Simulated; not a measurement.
# F_S (0) in a 54-atom cell of ZnS (F-43m), part 2 of 2

Wanted: the geometry of F_S at charge 0 in ZnS (F-43m), and the states that it brings. We take a cell of 54 host atoms with 1 S taken out and 1 F put in.

Plane-wave PAW DFT, r2SCAN; relaxation and single points of a defect supercell.

So far: Starting point; Relaxing the atoms, r2SCAN.

### 2. Relaxing the atoms, r2SCAN (continued)

Level of this step: plane-wave PAW DFT, r2SCAN; relaxation of all atoms of a defect supercell; PAW set soft_1.

Step by step:

```
step  energy less that of the first step (eV)  largest force component (eV/Å)
   1                                   0.0000                          0.7769
   2                                  -0.4911                          0.4251
   3                                  -0.6517                          0.1148
   4                                  -0.6644                          0.0421
   5                                  -0.6681                          0.0411
   6                                  -0.6686                          0.0289
   7                                  -0.6708                          0.0143
   8                                  -0.6708                          0.0143
   9                                  -0.6709                          0.0217
  10                                  -0.6718                          0.0170
  11                                  -0.6718                          0.0173
  12                                  -0.6722                          0.0196
  13                                  -0.6739                          0.0306
  14                                  -0.6774                          0.0447
  15                                  -0.6835                          0.0649
  16                                  -0.6898                          0.0567
  17                                  -0.6989                          0.0384
  18                                  -0.6971                          0.0553
  19                                  -0.7006                          0.0190
```

Relaxation step 18 was tried and not accepted.

The atoms that moved most (Å, from the sites as typed, ahead of the random displacement):

```
atom      dx      dy      dz  length
 F10   0.351   0.347  -0.281   0.568
Zn29   0.061  -0.043   0.049   0.089
Zn17  -0.034   0.062   0.041   0.081
Zn35  -0.009  -0.011  -0.056   0.058
 S46  -0.001   0.026   0.037   0.045
  S4   0.024  -0.004   0.037   0.044
 S22   0.019  -0.035   0.011   0.042
 S52  -0.035   0.021   0.010   0.042
```

The largest force component ends at 0.0190 eV/Å, within the tolerance of 0.02 eV/Å. The energy fell by 0.70 eV, counted from the randomly displaced start.

Neighbours of F10 at the end:

```
atom  distance (Å)
Zn35         2.104
Zn29         2.153
Zn17         2.155
Zn33         2.875
 S12         3.336
  S6         3.362
 S48         3.364
 S16         3.770
 S28         3.772
 S52         3.814
 S22         3.821
```

### 3. Single point

Defect states can disperse in a cell of this size, so the energy is taken again at a 2×2×2 shifted mesh, on the relaxed structure. This run also reports how far each state near the gap is spread, and the spin density at the nuclei.

The sampling is now a 2×2×2 shifted mesh.

q0_M1.point/input.yaml

```yaml
crystal:
  checkpoint: "../q0_M1.relax.run"
  host: checkpoint
basis:
  ecutwfc: 500
  xc_grid: 2
hamiltonian:
  xc: r2scan
  pseudopotentials: { kind: paw, paw: { folder: soft_1 } }
kpoints:
  mp_grid: { grid: [2, 2, 2], shift: [0.5, 0.5, 0.5] }
magnetization:
  spin_polarized: true
  initial_magnetization: 1
  spin_locking: { lock_magnetization: hard }
scf:
  occupations: { method: fermi_dirac, width: 0.01 }
  max_iter: 100
output:
  forces: true
  eigenvalues: true
  charged_corrections:
    epsilon: 6.09
    static_epsilon: 9.21
    defect_position: [0.25, 0.583333, 0.583333]
  eigenstates: { localisation: true }
  populations: true
  efg: {}
checkpoint:
  read: "../q0_M1.relax.run"
  write: "../q0_M1.point.run"
  compress: false
  write_wavefunctions: false
  write_every: 100000
```

Launch:

```sh
$ dft run input.yaml --threads 4 --pin off --max-ram 15073MiB --backend cpu --events-out ev --progress --plain --runs-dir out
```

Numbers of over 12 decimals in the logs are rounded to 6 here.

What it wrote:

```text
[...]
crystal.checkpoint: the structure is that of <dir>, a `relax` run, at its step 19: its result, under r2scan at a charge of 0 e; 54 atoms read, 0 with a starting moment; crystal.structure_sha256 for this input is
[...]
Crystal: 54 atoms, lattice volume = 1057.178 Å³
Basis set: ecut = 500 eV, 26813 PW (Γ), exchange–correlation on 180×180×180 points (8 copies of the dense FFT grid, shifted against one another)
Bands: 298, of which v1, the nominal top of the filled ones, is band 244 counted from 1 (243 counted from 0)
Symmetry: 1 space group operations
[...]
k-points: 4 of 8 (time reversal used)
[...]
Stability of the state it starts from, as read at its close in the collinear treatment: not read, because the mixer in use, unlike msr1, does not test its closes by its own steps (another_mixer); its run was given moments
Starting moments: Σ|m| = 1 μB on 54 of 54 sites; this step starts from the density that it was given
[...]
SCF iter  12: F=-114203.909924 eV  HF=-114203.909924 eV  |F-HF|=5.50e-9  |Δ(HF+E_count)|=   1.37e-7  Δρ=9.19e-7 (↑9.19e-7 ↓8.98e-7)  dr2=2.55e-8  dr2_τ=1.10e-10  dr2_m=2.22e-10  M=1.000 μB ∫|m|=1.092 μB  ethr=1.02e-11  ⟨swp⟩=4.0  Hψ=7250  notcnv=0
SCF 1 converged in 12 iterations: F = -114203.909924 eV  dr2 = 2.55e-8
[...]
this state was not tested for a lower state beside it, because the mixer in use, unlike msr1, does not test its closes by its own steps (another_mixer; see scf.mixing.algorithm and scf.lower_state_search)
SCF converged after 12 iterations
Magnetization: 1.0000 μB (244.0000 up, 243.0000 down)
Absolute magnetization: 1.1046 μB (∫|ρ↑−ρ↓|, with the PAW one-centre terms)
[...]
Per-site moments (μB) at R_I (Å): [(-7.817939671244943e-7, 0.960228), (0.00100591, 0.960648), (-0.00020006, 0.959706), [... 51 left out ...]
Free energy (F): -114203.909924 eV
[...]
Internal energy: -114203.909924 eV  (E = F + TS)
E sigma→0 (E₀):  -114203.909924 eV
Fermi energy:    7.822956 (↑ 8.273343, ↓ 6.623512) eV
[...]
--- Forces (eV/Å), atoms counted from 1 ---
  atom   1  Zn     0.02220397     0.02998082     0.01771810
  atom   2  S     -0.02397485    -0.01757302    -0.02326823
  [... 1 atom left out ...]
  atom   4  S     -0.01680879    -0.01878432    -0.02229040
  [... 5 atoms left out ...]
  atom  10  F      0.06525871     0.05131653    -0.13763762
  [... 6 atoms left out ...]
  atom  17  Zn    -0.03023168     0.00830260     0.04501955
  [... 4 atoms left out ...]
  atom  22  S     -0.01784305     0.00590570    -0.00527354
  [... 5 atoms left out ...]
  atom  28  S     -0.02103198    -0.00103551    -0.01040666
  atom  29  Zn     0.00412318    -0.02620395     0.03831767
  [... 3 atoms left out ...]
  atom  33  Zn     0.11693516     0.10957951    -0.11008780
  [... 1 atom left out ...]
  atom  35  Zn    -0.01506621    -0.01385335     0.02102466
  [... 10 atoms left out ...]
  atom  46  S     -0.02155254    -0.01847515    -0.02515696
  [... 5 atoms left out ...]
  atom  52  S      0.00749751    -0.02199150    -0.00817014
  [... 2 atoms left out ...]
  max |Σ_I F_I| component: 6.59e-4 eV/Å
--- PAW observables at the nuclei: V_zz in 10²¹ V/m², potentials from the cell's mean, atoms counted from 1 ---
  [... 6 lines on atoms farther from the defect left out ...]
  atom   4  S  V_zz =    +1.825236   η = 0.1880   by run symmetry: allowed
            electrostatic potential = -1632.494145 V   contact ρ = 19866.040521 e/Å³   contact ρ_s (e/Å³): all electrons +0.314737, valence +0.307365
  [... 10 lines on atoms farther from the defect left out ...]
  atom  10  F  V_zz =    -9.142101   η = 0.0996   by run symmetry: allowed
[...]
atom  17  Zn V_zz =    +4.796962   η = 0.2186   by run symmetry: allowed
[...]
atom  22  S  V_zz =    +1.661635   η = 0.3451   by run symmetry: allowed
[...]
atom  28  S  V_zz =    +1.575204   η = 0.0595   by run symmetry: allowed
[...]
atom  29  Zn V_zz =    +4.658756   η = 0.2085   by run symmetry: allowed
[...]
atom  33  Zn V_zz =    +3.791301   η = 0.1292   by run symmetry: allowed
[...]
atom  35  Zn V_zz =    +4.457724   η = 0.2981   by run symmetry: allowed
[...]
atom  46  S  V_zz =    +1.825239   η = 0.1711   by run symmetry: allowed
[...]
atom  52  S  V_zz =    +1.643398   η = 0.3354   by run symmetry: allowed
[...]
--- Band table (eV; the first three rows and the last of 8) ---
[...]
[... further k-points left out ...]
--- Löwdin populations: 54 sites ---
  site symbol       q [e]    m [muB]
     0     Zn     10.6752    -0.0000
     1      S      7.1341     0.0008
  [... 1 atom left out ...]
     3      S      7.1286     0.0125
  [... 5 atoms left out ...]
     9      F      7.7385     0.0105
  [... 6 atoms left out ...]
    16     Zn     10.7002     0.0649
  [... 4 atoms left out ...]
    21      S      7.1290     0.0125
  [... 5 atoms left out ...]
    27      S      7.1298     0.0105
    28     Zn     10.7026     0.0679
  [... 3 atoms left out ...]
    32     Zn     10.9212     0.2921
  [... 1 atom left out ...]
    34     Zn     10.6861     0.0536
  [... 10 atoms left out ...]
    45      S      7.1286     0.0120
  [... 5 atoms left out ...]
    51      S      7.1292     0.0120
  [... 2 atoms left out ...]
  spilling = 0.010683 (of n_electrons = 487.000000)
```

Elapsed: 6.7 min, on 4 threads of Intel Xeon Platinum 8375C at 2.90GHz (Ice Lake), shared host; peak memory 8.2 GiB; 24 min of CPU time.

Under r2SCAN at a 2×2×2 shifted mesh the largest force component on this structure is 0.14 eV/Å, so it isn't at rest in these settings.

States next to the filling edge at the first k-point, on the run's own zero (eigenstates.tsv). The participation number counts the atoms that a state is spread over, of 54; bands count from 0.

| spin | band | energy (eV) | occupation | participation | largest share on | share |
| --- | --- | --- | --- | --- | --- | --- |
| down | 237 | 4.777 | 1.00 | 36.2 | S14 | 0.05 |
| down | 238 | 4.868 | 1.00 | 39.4 | S32 | 0.04 |
| down | 239 | 4.954 | 1.00 | 38.8 | S36 | 0.04 |
| down | 240 | 4.957 | 1.00 | 38.1 | S14 | 0.05 |
| down | 241 | 5.343 | 1.00 | 38.0 | S42 | 0.04 |
| down | 242 | 5.350 | 1.00 | 37.6 | S20 | 0.04 |
| down | 243 | 7.893 | 0.00 | 16.9 | Zn33 | 0.14 |
| down | 244 | 8.907 | 0.00 | 47.8 | Zn33 | 0.04 |
| down | 245 | 9.395 | 0.00 | 39.9 | Zn35 | 0.03 |
| down | 246 | 9.486 | 0.00 | 34.1 | Zn35 | 0.06 |
| down | 247 | 9.690 | 0.00 | 32.8 | Zn33 | 0.10 |
| up | 238 | 4.855 | 1.00 | 38.9 | S32 | 0.04 |
| up | 239 | 4.943 | 1.00 | 38.9 | S36 | 0.04 |
| up | 240 | 4.944 | 1.00 | 38.6 | S14 | 0.05 |
| up | 241 | 5.333 | 1.00 | 37.6 | S42 | 0.04 |
| up | 242 | 5.341 | 1.00 | 37.4 | S20 | 0.04 |
| up | 243 | 7.362 | 1.00 | 10.4 | Zn33 | 0.24 |
| up | 244 | 8.793 | 0.00 | 46.8 | Zn33 | 0.05 |
| up | 245 | 9.357 | 0.00 | 38.0 | Zn35 | 0.07 |
| up | 246 | 9.419 | 0.00 | 44.7 | Zn33 | 0.05 |
| up | 247 | 9.499 | 0.00 | 32.1 | Zn29 | 0.07 |
| up | 248 | 9.710 | 0.00 | 42.9 | Zn29 | 0.05 |

Under r2SCAN at the first k-point of a 2×2×2 shifted mesh, the highest filled state is spin up, spread over 10 of 54 atoms, and the lowest empty one, 0.53 eV above it, is spin down, spread over 17 of 54 atoms.

Löwdin populations of the atoms near the centre, and their excess over far atoms of the same element, which can also hold differences between inequivalent host sites (the log counts sites from 0):

```
atom  distance from the centre (Å)  electrons  excess
 F10                          0.57      7.739       -
Zn29                          2.25     10.703   0.025
Zn17                          2.25     10.700   0.023
Zn35                          2.29     10.686   0.009
Zn33                          2.31     10.921   0.244
 S46                          3.77      7.129  -0.007
  S4                          3.77      7.129  -0.007
 S52                          3.77      7.129  -0.006
```

The largest moments in the atoms' spheres: Zn33 0.09, F10 0.03, S8 0.03, S26 0.03, S14 0.03, Zn29 0.01 μB.

Isotropic hyperfine couplings from the contact spin densities (Fermi contact term with core polarisation, no dipolar part), the largest:

```
atom  isotope  distance from the centre (Å)  contact spin density (e/Å³)  A (MHz)
 F10      19F                          0.57                         2.55   1587.7
Zn33     67Zn                          2.31                         11.4    471.9
Zn29     67Zn                          2.25                         2.14     88.9
Zn17     67Zn                          2.25                         2.04     84.7
Zn35     67Zn                          2.29                         1.71     70.9
  S8      33S                          3.83                        0.794     40.4
 S26      33S                          3.82                        0.719     36.6
 S14      33S                          3.81                        0.710     36.1
Zn31     67Zn                          5.86                        0.671     27.9
Zn19     67Zn                          5.85                        0.631     26.2
```

From the caveats of place-levels on the r2SCAN run of this state at a 2×2×2 shifted mesh, each cut to its opening words:

- charge 0 (1 μB): flagged: stability check not made

### 4. Summary of results

```yaml
charge: 0
total_moment: 1.00 μB, locked in the input
energy_gained_in_the_first_finished_relaxation_of_this_state_as_set_up: 0.70 eV, from the randomly displaced start
largest_displacement_from_the_ideal_sites: 0.57 Å
neighbours_of_f10: Zn 2.10, Zn 2.15, Zn 2.15, Zn 2.88, S 3.34, S 3.36, S 3.36 Å
move_of_f10_off_its_site: 0.57 Å
highest_filled_state_at_the_first_k_point: spin up, spread over 10 of 54 atoms
lowest_empty_state_at_the_first_k_point: 0.53 eV above it, spin down, spread over 17 of 54 atoms
largest_contact_hyperfine_coupling: 1588 MHz (19F, F10)
```

At charge 0 the cell relaxes by 0.70 eV from its start (a figure that depends in part on that start) in its first finished relaxation; after the last one (r2SCAN) atoms stand up to 0.57 Å from the ideal sites; at the first k-point the highest filled state is spread over 10 of 54 atoms and the lowest empty one lies 0.53 eV above it. place-levels (r2SCAN) holds charge 0 at 1 μB, and puts (+1/0) at 2.46 eV (no change of the lowest state) and (0/−1) at 1.77 eV (no change of the lowest state) above the valence top, with a gap of 2.70 eV. The energy fell by 0.701 eV from the randomly displaced start; against the sites as typed, F10 ends farthest off, by 0.57 Å. Limits: r2SCAN makes the gap too small and tends to spread out bound carriers; force components of up to 0.14 eV/Å remain in a run at the final settings.

[Logs are printed without paths, hosts, clocks, repeated set-up lines and the standing remarks that a program may print on its own settings, such as how far it seeks lower states.]

[Hosts, paths, dates, database ids (printed as entryN), source tags and the programs' standing remarks are cut or masked in the printed files.]

[A defect's name tells the site on which it was built; relaxed atoms can leave that site.]

[For some hosts the program warned that the k-mesh of the response run may be too coarse for force constants and the static dielectric constant; such warnings are not shown here.]
